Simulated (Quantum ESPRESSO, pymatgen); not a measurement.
# LaGa2: relaxed cells against the measured structure, part 2 of 2

The experiment: a structure determination of LaGa2 (Journal of the Less-Common Metals 64 185 1979; from the Crystallography Open Database) gives coordinates of symmetry P6/mmm and, in the standard setting, a = 4.3130 Å, c = 4.4150 Å; the temperature isn't stated. Of 2 other database entries left by a screen for date, conditions and known doubts (one for each paper, copies merged, outliers from papers on other subjects dropped), 2 agree within 0.3 % on the edges; their volumes differ by +0.1 to +0.3 %. The runs start from another database entry of the same phase, one of these (a = 4.3092 Å, c = 4.4251 Å). The calculations give a static lattice, without the thermal and zero-point expansion that the measured cell holds, so a cell somewhat smaller than measured can be the better one. The base settings aren't converged: a higher cutoff moves the PBEsol volume by +0.8 %. The base settings aren't converged: a denser mesh moves the PBEsol edges by up to 0.11 %. How near does each level of theory come, and at what cost?

Plane-wave DFT relaxations.

So far, conv a (Å): step 2 (PBEsol, the base run (Quantum ESPRESSO, GBRV 1.5 ultrasoft)) 4.26; step 3 (LDA) 4.22; step 4 (vdW-DF-cx) 4.26.

### 5. PBEsol, fixed cell

Level of this step: DFT, PBEsol, plane waves, GBRV 1.5 ultrasoft potentials, scalar-relativistic, no spin, ions relaxed in the starting cell, no thermal or zero-point expansion (Quantum ESPRESSO).

Holding the starting cell shows how hard the functional pushes on it.

pw.in

```
&control
  calculation = 'relax'
  pseudo_dir = './'
  outdir = './tmp'
  disk_io = 'none'
  tstress = .true.
  tprnfor = .true.
  forc_conv_thr = 3.89e-04
  etot_conv_thr = 1.0e-4
  nstep = 60
/
&system
  ibrav = 0
  nat = 3
  ntyp = 2
  ecutwfc = 40
  ecutrho = 240
  occupations = 'smearing'
  smearing = 'fd'
  degauss = 0.00367
/
&electrons
  conv_thr = 1.5e-08
  mixing_beta = 0.4
  electron_maxstep = 120
/
&ions
/
ATOMIC_SPECIES
  La 138.905 la_pbesol_v1.uspp.F.UPF
  Ga 69.723 ga_pbesol_v1.4.uspp.F.UPF
CELL_PARAMETERS angstrom
  4.30920000 0.00000000 0.00000000
  -2.15460000 3.73187667 0.00000000
  0.00000000 0.00000000 4.42510000
ATOMIC_POSITIONS crystal
  La 0.00000000 0.00000000 0.00000000
  Ga 0.66666667 0.33333333 0.50000000
  Ga 0.33333333 0.66666667 0.50000000
K_POINTS automatic
  9 9 8 0 0 0
```

The run is started by

```console
OMP_NUM_THREADS=1 mpirun -n 4 pw.x -nk 4 -in pw.in > pw.x.log
```

Output:

```text
[banner, memory and clock lines left out]
Program PWSCF v.7.5 starts

          URL

     Message from routine setup:
     using ibrav=0 with symmetry is DISCOURAGED, use correct ibrav instead

     G-vector sticks info

     bravais-lattice index     =            0
     lattice parameter (alat)  =       8.1432  a.u.
     unit-cell volume          =     480.2237 (a.u.)^3
     number of atoms/cell      =            3
[...]
End of BFGS Geometry Optimization

     Final energy             =    -932.3302343497 Ry
Begin final coordinates

ATOMIC_POSITIONS (crystal)
La               0.0000000000        0.0000000000        0.0000000000
Ga               0.6666666700        0.3333333300        0.5000000000
Ga               0.3333333300        0.6666666700        0.5000000000
End final coordinates

     Message from routine punch:
     Nothing written, as per user request (disk_io='none')

     [... timings left out ...]
[key lines of the parts left out:]
!    total energy              =    -932.33023435 Ry
the Fermi energy is    11.2222 ev
convergence has been achieved in  12 iterations
```

It took 33 s on 4 MPI ranks of Arm Neoverse V1, shared host; peak memory 0.4 GiB; 2.2 min of CPU time.

Fixed cell: the pressure is -2.4 GPa, so this level wants a smaller cell.

### 6. rVV10

rVV10 joins a stiff exchange to a nonlocal correlation term; it runs on the PBE potentials.

Changes to pw.in since step 5:

```diff
@@ -1,3 +1,3 @@
 &control
-  calculation = 'relax'
+  calculation = 'vc-relax'
   pseudo_dir = './'
@@ -20,2 +20,3 @@
   degauss = 0.00367
+  input_dft = 'rvv10'
 /
@@ -28,5 +29,8 @@
 /
+&cell
+  press_conv_thr = 0.15
+/
 ATOMIC_SPECIES
-  La 138.905 la_pbesol_v1.uspp.F.UPF
-  Ga 69.723 ga_pbesol_v1.4.uspp.F.UPF
+  La 138.905 la_pbe_v1.uspp.F.UPF
+  Ga 69.723 ga_pbe_v1.4.uspp.F.UPF
 CELL_PARAMETERS angstrom
```

Output:

```text
[banner, memory and clock lines left out]
Program PWSCF v.7.5 starts

          URL

     IMPORTANT: XC functional enforced from input :
     Exchange-correlation= RVV10
                           (   1   4  13   4  26   0   0)
     Any further DFT definition will be discarded
     Please, verify this is what you really want

     Message from routine setup:
     using ibrav=0 with symmetry is DISCOURAGED, use correct ibrav instead

     G-vector sticks info
[...]
0.00000000  -0.00000000  -0.00000286            0.00       -0.00       -0.42

     Message from routine punch:
     Nothing written, as per user request (disk_io='none')

     [... timings left out ...]
Note: The following floating-point exceptions are signalling: IEEE_UNDERFLOW_FLAG
Note: The following floating-point exceptions are signalling: IEEE_UNDERFLOW_FLAG
Note: The following floating-point exceptions are signalling: IEEE_UNDERFLOW_FLAG
Note: The following floating-point exceptions are signalling: IEEE_UNDERFLOW_FLAG
[key lines of the parts left out:]
!    total energy              =    -934.11209236 Ry
the Fermi energy is    11.0892 ev
convergence has been achieved in  15 iterations
```

It took 3.5 min on 4 MPI ranks; peak memory 0.71 GiB.

Conventional cell: a = 4.3498 Å (+0.85 %), c = 4.4666 Å (+1.17 %); volume 24.397 Å³ an atom.

rVV10: volume error +2.9 %, against -3.3 % for PBEsol; the edges move by 2.33 % at most.

### 7. rev-vdW-DF2

rev-vdW-DF2 pairs the second vdW-DF kernel with a softer exchange; it runs on the PBE potentials.

Changes to pw.in since step 6:

```diff
@@ -20,3 +20,3 @@
   degauss = 0.00367
-  input_dft = 'rvv10'
+  input_dft = 'vdw-df2-b86r'
 /
```

Output:

```text
[banner, memory and clock lines left out]
Program PWSCF v.7.5 starts

          URL

     IMPORTANT: XC functional enforced from input :
     Exchange-correlation= VDW-DF2-B86R
                           (   1   4  26   0   2   0   0)
     Any further DFT definition will be discarded
     Please, verify this is what you really want

     Message from routine setup:
     using ibrav=0 with symmetry is DISCOURAGED, use correct ibrav instead

[...]
0.00000000   0.00000000   0.00000183            0.00        0.00        0.27

     Message from routine punch:
     Nothing written, as per user request (disk_io='none')

     [... timings left out ...]
Note: The following floating-point exceptions are signalling: IEEE_UNDERFLOW_FLAG
Note: The following floating-point exceptions are signalling: IEEE_UNDERFLOW_FLAG
Note: The following floating-point exceptions are signalling: IEEE_UNDERFLOW_FLAG
Note: The following floating-point exceptions are signalling: IEEE_UNDERFLOW_FLAG
[key lines of the parts left out:]
!    total energy              =    -932.33412897 Ry
the Fermi energy is    11.5203 ev
convergence has been achieved in  15 iterations
```

Run time: 3.3 min. Hardware: 4 MPI ranks; peak memory 0.77 GiB.

Conventional cell: a = 4.2871 Å (-0.60 %), c = 4.3994 Å (-0.35 %); volume 23.342 Å³ an atom.

rev-vdW-DF2: volume error -1.5 %, against -3.3 % for PBEsol; the edges move by 0.79 % at most.

### 8. PBEsol (QE, PseudoDojo)

Quantum ESPRESSO runs PBEsol again with another set of potentials, PseudoDojo 0.4.1 norm-conserving, and a cutoff of 1143 eV that wasn't tested.

Changes to pw.in since step 7:

```diff
@@ -15,4 +15,4 @@
   ntyp = 2
-  ecutwfc = 40
-  ecutrho = 240
+  ecutwfc = 84
+  ecutrho = 336
   occupations = 'smearing'
@@ -20,3 +20,2 @@
   degauss = 0.00367
-  input_dft = 'vdw-df2-b86r'
 /
@@ -33,4 +32,4 @@
 ATOMIC_SPECIES
-  La 138.905 la_pbe_v1.uspp.F.UPF
-  Ga 69.723 ga_pbe_v1.4.uspp.F.UPF
+  La 138.905 La.upf
+  Ga 69.723 Ga.upf
 CELL_PARAMETERS angstrom
```

Output:

```text
[banner, memory and clock lines left out]
Program PWSCF v.7.5 starts

          URL

     Message from routine setup:
     using ibrav=0 with symmetry is DISCOURAGED, use correct ibrav instead

     G-vector sticks info

     bravais-lattice index     =            0
     lattice parameter (alat)  =       8.1432  a.u.
     unit-cell volume          =     480.2237 (a.u.)^3
     number of atoms/cell      =            3
[...]
0.00000000   0.00000000  -0.00000154            0.00        0.00       -0.23

     Message from routine punch:
     Nothing written, as per user request (disk_io='none')

     [... timings left out ...]
Note: The following floating-point exceptions are signalling: IEEE_UNDERFLOW_FLAG
Note: The following floating-point exceptions are signalling: IEEE_UNDERFLOW_FLAG
Note: The following floating-point exceptions are signalling: IEEE_UNDERFLOW_FLAG
Note: The following floating-point exceptions are signalling: IEEE_UNDERFLOW_FLAG
[key lines of the parts left out:]
!    total energy              =    -375.78872970 Ry
the Fermi energy is    11.4153 ev
convergence has been achieved in  11 iterations
```

The job ended after 5.7 min (4 MPI ranks; peak memory 0.46 GiB).

Conventional cell: a = 4.2722 Å (-0.95 %), c = 4.3793 Å (-0.81 %); volume 23.074 Å³ an atom.

PBEsol (QE, PseudoDojo): volume error -2.7 %, against -3.3 % for PBEsol; the edges move by 0.33 % at most; the base run's own cutoff isn't converged, which accounts for much of it.

### 9. PBEsol-D3(BJ)

A dispersion term is added to PBEsol, to see how much it pulls the cell in.

Changes to pw.in since step 8:

```diff
@@ -15,4 +15,4 @@
   ntyp = 2
-  ecutwfc = 84
-  ecutrho = 336
+  ecutwfc = 40
+  ecutrho = 240
   occupations = 'smearing'
@@ -20,2 +20,5 @@
   degauss = 0.00367
+  vdw_corr = 'dft-d3'
+  dftd3_version = 4
+  dftd3_threebody = .false.
 /
@@ -32,4 +35,4 @@
 ATOMIC_SPECIES
-  La 138.905 La.upf
-  Ga 69.723 Ga.upf
+  La 138.905 la_pbesol_v1.uspp.F.UPF
+  Ga 69.723 ga_pbesol_v1.4.uspp.F.UPF
 CELL_PARAMETERS angstrom
```

Output:

```text
[banner, memory and clock lines left out]
Program PWSCF v.7.5 starts

          URL

     Message from routine setup:
     using ibrav=0 with symmetry is DISCOURAGED, use correct ibrav instead

     G-vector sticks info

     bravais-lattice index     =            0
     lattice parameter (alat)  =       8.1432  a.u.
     unit-cell volume          =     480.2237 (a.u.)^3
     number of atoms/cell      =            3
[...]
-0.00000000  -0.00000000   0.00000490           -0.00       -0.00        0.72

     Message from routine punch:
     Nothing written, as per user request (disk_io='none')

     [... timings left out ...]
Note: The following floating-point exceptions are signalling: IEEE_UNDERFLOW_FLAG
Note: The following floating-point exceptions are signalling: IEEE_UNDERFLOW_FLAG
Note: The following floating-point exceptions are signalling: IEEE_UNDERFLOW_FLAG
Note: The following floating-point exceptions are signalling: IEEE_UNDERFLOW_FLAG
[key lines of the parts left out:]
!    total energy              =    -932.42035296 Ry
the Fermi energy is    12.2222 ev
convergence has been achieved in  13 iterations
```

Wall time 3.1 min (4 MPI ranks); peak memory 0.7 GiB; 13 min of CPU time.

Conventional cell: a = 4.2245 Å (-2.05 %), c = 4.2758 Å (-3.15 %); volume 22.028 Å³ an atom.

PBEsol-D3(BJ): volume error -7.1 %, against -3.3 % for PBEsol; the edges move by 2.04 % at most.

### 10. Side by side

```csv
run,Δa (%),Δc (%),c/a,ΔV (%),wall time
PBEsol,-1.12,-1.13,1.0235,-3.3,3 min
LDA,-2.18,-1.92,1.0264,-6.1,2.9 min
vdW-DF-cx,-1.16,-1.26,1.0226,-3.5,3.6 min
rVV10,+0.85,+1.17,1.0268,+2.9,3.5 min
rev-vdW-DF2,-0.60,-0.35,1.0262,-1.5,3.3 min
"PBEsol (QE, PseudoDojo)",-0.95,-0.81,1.0251,-2.7,5.7 min
PBEsol-D3(BJ),-2.05,-3.15,1.0122,-7.1,3.1 min
```

The measured c/a is 1.0236. Quantum ESPRESSO times are on 4 MPI ranks of Arm Neoverse V1, shared host.

### 11. Outcome

```yaml
measured_volume: 23.708 Å³ an atom
range_over_the_levels_shown_base_settings: -7.1 to +2.9 %
a_rev_vdw_df2: 4.2871 Å (measured 4.3130 Å)
c_rev_vdw_df2: 4.3994 Å (measured 4.4150 Å)
```

What this shows: Among the levels shown here at base settings, second runs of a level in another program or with other potentials apart, nearest the measured volume is rev-vdW-DF2 (-1.5 %) and furthest PBEsol-D3(BJ) (-7.1 %). Thermal and zero-point motion add to the measured volume, from a few tenths of a percent in stiff or open networks to a few percent in soft salts, soft metals and crystals of the lightest elements, and a static lattice lacks it, so the fair target lies somewhat below the measured value, by an amount that wasn't calculated. The other entries differ from the reference by up to 0.3 % in volume. The order among levels that lie close together is therefore not settled, and convergence was looked at for the base level at most. PBEsol adds 2.8 points of volume to LDA, and both lie below the measurement. Dispersion changes the volume by -3.8 points in PBEsol-D3(BJ). PBEsol (QE, PseudoDojo) lands +0.7 points from the PBEsol run with GBRV potentials (single edges by up to 0.3 %); the base run's own cutoff isn't converged, which accounts for much of it. A further PBEsol run with a higher cutoff moved an edge by 0.38 % and the volume by +0.8 %, so the base settings aren't converged to better than that, and agreement or rank within it isn't safe. Among the Quantum ESPRESSO levels shown, wall times run from 2.9 min (LDA) to 3.6 min (vdW-DF-cx); they depend on the number of relaxation steps and on a shared host as well as on the functional. The series held 7 more runs that this account leaves out, of which 2 used unsound settings on purpose. Their results may lie outside the ranges given here.

[Logs are printed without paths, hosts, clocks, repeated set-up lines and the standing remarks that a program may print on its own settings, such as how far it seeks lower states.]

[Hosts, paths, dates, database ids (printed as entryN), source tags and the programs' standing remarks are cut or masked in the printed files.]

[Quantum ESPRESSO's closing line is left out.]
